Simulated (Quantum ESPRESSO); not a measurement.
# Bands by layer and vacuum level of monolayer HfNCl, strain -4 %, part 4 of 4

Aim: the bands that angle-resolved photoemission would see on monolayer HfNCl, strain -4 %, and the vacuum level. Spin–orbit coupling is left out of the bands unless a step names it.

Quantum ESPRESSO 7.5; DFT, PBEsol, plane waves, ultrasoft GBRV pseudopotentials, scalar-relativistic.

So far, gap on the k-mesh (eV): step 2 (relaxation) 2.41.

## Step 5: Bands by layer (continued)

A(k,E), top over k along the path and E. Zero: valence-band maximum.

Values in eV⁻¹, 12 rows by 16 columns, each cell a mean:
```
0.54 0.54 0.49 0.41 0.56 0.90 0.87 0.97 0.78 0.54 0.55 0.63 0.81 0.77 0.57 0.54
0.05 0.15 0.32 0.54 0.60 0.62 0.79 0.65 0.57 0.60 0.56 0.45 0.30 0.21 0.14 0.05
0.17 0.14 0.08 0.05 0.13 0.23 0.31 0.27 0.16 0.06 0.03 0.03 0.04 0.10 0.14 0.17
0.10 0.03 0.01 0.01 0.02 0.02 0.02 0.02 0.02 0.02 0.01 0.01 0.01 0.01 0.03 0.10
0.01 0.01 0.01 0.01 0.02 0.02 0.03 0.02 0.02 0.02 0.01 0.01 0.01 0.01 0.01 0.01
0.04 0.04 0.03 0.07 0.17 0.19 0.19 0.19 0.18 0.10 0.04 0.04 0.04 0.03 0.03 0.04
0.15 0.20 0.21 0.20 0.19 0.58 1.20 0.85 0.36 0.28 0.29 0.24 0.21 0.21 0.19 0.15
0.39 0.57 0.79 1.01 1.21 1.10 0.46 0.82 1.22 1.06 1.01 0.81 0.70 0.61 0.45 0.38
0.85 0.60 0.70 0.78 0.92 0.58 0.41 0.48 0.77 0.86 0.57 0.78 0.95 0.99 0.90 0.89
1.20 1.34 1.13 0.88 0.43 0.51 0.82 0.67 0.40 0.66 1.09 0.91 0.72 0.80 1.12 1.17
0.60 0.51 0.41 0.39 0.41 0.37 0.25 0.31 0.40 0.36 0.25 0.32 0.42 0.41 0.46 0.59
0.03 0.03 0.03 0.03 0.02 0.02 0.02 0.02 0.02 0.03 0.06 0.19 0.22 0.22 0.11 0.03
```
Columns: k along the path (Å⁻¹) from 0 to 2.90; rows upwards: E (eV) from -6.49 to 5.56.

A(k,E), middle over k along the path and E. Zero: valence-band maximum.

Values in eV⁻¹, 12 rows by 16 columns, each cell a mean:
```
0.74 0.83 0.83 0.64 0.71 0.95 0.65 0.91 0.94 0.79 0.87 1.09 1.45 1.23 0.82 0.74
0.14 0.54 1.08 1.41 1.34 1.26 1.50 1.29 1.25 1.39 1.47 1.43 1.12 0.78 0.52 0.14
0.71 0.77 0.39 0.13 0.29 0.52 0.67 0.60 0.35 0.14 0.07 0.08 0.16 0.58 0.76 0.70
0.55 0.13 0.03 0.03 0.03 0.04 0.04 0.04 0.03 0.03 0.03 0.03 0.03 0.04 0.16 0.56
0.05 0.04 0.03 0.03 0.03 0.04 0.04 0.04 0.03 0.03 0.03 0.03 0.03 0.04 0.04 0.05
0.45 0.30 0.13 0.18 0.45 0.55 0.58 0.56 0.51 0.27 0.11 0.14 0.19 0.19 0.32 0.44
0.93 1.13 0.98 0.53 0.23 0.26 0.40 0.32 0.25 0.52 1.05 1.39 1.42 1.39 1.20 0.95
1.28 1.31 1.49 1.49 1.02 0.53 0.19 0.35 0.76 1.09 1.14 0.83 0.79 0.93 1.09 1.25
0.79 0.44 0.47 0.61 0.90 0.87 0.57 0.70 0.97 0.81 0.82 1.20 1.32 1.06 0.76 0.82
1.04 1.07 0.90 1.12 1.43 1.84 2.53 2.20 1.53 1.38 1.11 0.79 0.65 0.84 1.13 1.05
0.63 0.76 0.96 0.96 0.82 0.80 0.58 0.71 0.82 0.79 0.55 0.20 0.16 0.18 0.39 0.59
0.04 0.04 0.05 0.05 0.05 0.04 0.04 0.04 0.04 0.06 0.18 0.46 0.47 0.44 0.17 0.04
```
Columns: k along the path (Å⁻¹) from 0 to 2.90; rows upwards: E (eV) from -6.49 to 5.56.

Peaks of A(k,E) at the labelled points: for each region the eleven nearest the zero at most, each over 6 % of that point's highest, and the highest may be left out; weight and spread sum the levels within three half widths or 0.3 eV, so near peaks share levels. Peaks of the spectral function, the first 40 of 91 rows:

| point | weight on | E (eV) | A (1/eV) | weight near the peak | rms spread of levels (eV) |
| --- | --- | --- | --- | --- | --- |
| K | total | -4.83 | 6.511 | 2 | 0 |
| K | total | -4.03 | 9.698 | 3 | 0.012 |
| K | total | -3.41 | 6.6 | 2 | 0.015 |
| K | total | -2.55 | 6.582 | 2 | 0 |
| K | total | -1.55 | 6.501 | 2 | 0 |
| K | total | -0.47 | 3.274 | 1 | 0 |
| K | total | 2.41 | 3.25 | 1 | 0 |
| K | total | 3.35 | 3.255 | 1 | 0 |
| K | total | 5.15 | 6.384 | 2 | 0 |
| K | top | -4.83 | 2.18 | 0.67 | 0 |
| K | top | -4.01 | 3.185 | 0.975 | 0.006 |
| K | top | -3.41 | 2.953 | 0.914 | 0.015 |
| K | top | -2.55 | 1.422 | 0.425 | 0 |
| K | top | -1.55 | 0.999 | 0.304 | 0 |
| K | top | -0.47 | 0.198 | 0.056 | 0 |
| K | top | 2.41 | 0.428 | 0.13 | 0 |
| K | top | 3.35 | 0.541 | 0.165 | 0 |
| K | top | 5.15 | 1.911 | 0.6 | 0 |
| K | middle | -4.83 | 2.151 | 0.66 | 0 |
| K | middle | -4.05 | 3.358 | 1.049 | 0.009 |
| K | middle | -3.41 | 0.693 | 0.172 | 0.015 |
| K | middle | -2.55 | 3.738 | 1.15 | 0 |
| K | middle | -1.55 | 4.503 | 1.392 | 0 |
| K | middle | -0.47 | 2.878 | 0.888 | 0 |
| K | middle | 2.41 | 2.394 | 0.74 | 0 |
| K | middle | 3.35 | 2.172 | 0.669 | 0 |
| K | middle | 5.15 | 2.563 | 0.801 | 0 |
| Γ | total | -4.67 | 3.634 | 1 | 0 |
| Γ | total | -4.23 | 7.019 | 2 | 0 |
| Γ | total | -3.91 | 4.678 | 3 | 0.122 |
| Γ | total | -3.65 | 7.049 | 3 | 0.122 |
| Γ | total | -2.83 | 3.402 | 1 | 0 |
| Γ | total | -1.35 | 12.43 | 4 | 0.016 |
| Γ | total | 0.01 | 3.26 | 1 | 0 |
| Γ | total | 3.53 | 6.57 | 2 | 0 |
| Γ | total | 4.13 | 3.923 | 1 | 0 |
| Γ | total | 4.55 | 9.719 | 3 | 0.016 |
| Γ | total | 5.01 | 3.84 | 1 | 0 |
| Γ | top | -4.67 | 0.853 | 0.244 | 0 |
| Γ | top | -4.23 | 0.959 | 0.239 | 0 |

States with weight above 0.08 nearest the zero at K of the zone, within the window kept, -5.9 to 5.6 eV (levels that the program groups as degenerate share a row):

| E (eV) | weight, total | weight, top | weight, middle |
| --- | --- | --- | --- |
| -4.84 | 2.00 | 0.67 | 0.66 |
| -4.04 | 1.00 | 0.05 | 0.89 |
| -4.02 | 2.00 | 0.92 | 0.16 |
| -3.42 | 1.00 | 0.46 | 0.09 |
| -3.39 | 1.00 | 0.46 | 0.09 |
| -2.55 | 2.00 | 0.42 | 1.15 |
| -1.55 | 2.00 | 0.30 | 1.39 |
| -0.47 | 1.00 | 0.06 | 0.89 |
| 2.41 | 1.00 | 0.13 | 0.74 |
| 3.35 | 1.00 | 0.17 | 0.67 |

States with weight above 0.08 nearest the zero at Γ of the zone, within the window kept, -5.9 to 5.6 eV (levels that the program groups as degenerate share a row):

| E (eV) | weight, total | weight, top | weight, middle |
| --- | --- | --- | --- |
| -4.24 | 2.00 | 0.24 | 1.52 |
| -3.91 | 1.00 | 0.42 | 0.16 |
| -3.65 | 2.00 | 0.28 | 1.45 |
| -2.84 | 1.00 | 0.35 | 0.29 |
| -1.36 | 2.00 | 0.85 | 0.29 |
| -1.33 | 2.00 | 0.89 | 0.22 |
| 0.00 | 1.00 | 0.18 | 0.65 |
| 3.53 | 2.00 | 0.47 | 1.06 |
| 4.13 | 1.00 | 0.21 | 0.58 |
| 4.54 | 2.00 | 0.55 | 0.91 |

States with weight above 0.08 nearest the zero at M of the zone, within the window kept, -5.9 to 5.6 eV (levels that the program groups as degenerate share a row):

| E (eV) | weight, total | weight, top | weight, middle |
| --- | --- | --- | --- |
| -3.82 | 1.00 | 0.36 | 0.28 |
| -3.26 | 1.00 | 0.17 | 0.66 |
| -3.18 | 1.00 | 0.17 | 0.66 |
| -3.14 | 1.00 | 0.42 | 0.16 |
| -2.50 | 1.00 | 0.48 | 0.03 |
| -2.23 | 1.00 | 0.38 | 0.23 |
| -1.64 | 1.00 | 0.17 | 0.66 |
| -0.78 | 1.00 | 0.05 | 0.90 |
| -0.64 | 1.00 | 0.14 | 0.72 |
| 3.75 | 1.00 | 0.14 | 0.71 |

## Step 6: Results

```yaml
ionisation_potential: 6.40 eV
electron_affinity_kohn_sham: 3.99 eV
```

In words: The valence top of monolayer HfNCl, strain -4 % lies 6.40 eV below the vacuum and the lowest empty level 3.99 eV. The gap on the path is indirect, from Γ to K. The structure comes from a computed Materials Project entry, not from a measurement. The strain counts from the parent's lattice, not from this functional's own. Spin–orbit coupling is left out, which matters for the heavy atoms here. The affinity uses the Kohn–Sham gap, which is too small, so the true affinity is lower and the true ionisation potential usually higher.

Measured cost of this study's runs, whether or not they are used above (HfNCl, 6 atoms, cutoff 544.2 eV), on shared hosts:

| program | run | level | k-mesh | hardware | wall time |
| --- | --- | --- | --- | --- | --- |
| Quantum ESPRESSO's pw.x | relaxation of atoms | PBEsol+D3(BJ) | 6×6×1 | 4 MPI ranks of Intel Xeon at 2.70GHz | 3.1 min |
| Quantum ESPRESSO's pw.x | SCF | PBEsol | 12×12×1 | 4 MPI ranks of Intel Xeon at 2.70GHz | 58 s |
| Quantum ESPRESSO's pp.x and average.x | post-processing | PBEsol | 12×12×1 | 1 thread of Intel Xeon at 2.70GHz | 4.2 s |
| Quantum ESPRESSO's pw.x | bands at fixed density | PBEsol | – | 4 MPI ranks of Intel Xeon at 2.70GHz | 43 s |

Each time is that of one step. Some steps read the files of earlier runs, which need not all be listed here.

[Logs are printed without paths, hosts, clocks, repeated set-up lines and the standing remarks that a program may print on its own settings, such as how far it seeks lower states.]

[Hosts, paths, dates, database ids (printed as entryN), source tags and the programs' standing remarks are cut or masked in the printed files.]

[Maps of the electrostatic potential energy from the unnamed code leave out the sawtooth potential of an applied field or a dipole correction, so their vacuum need not be flat; work functions include it.]
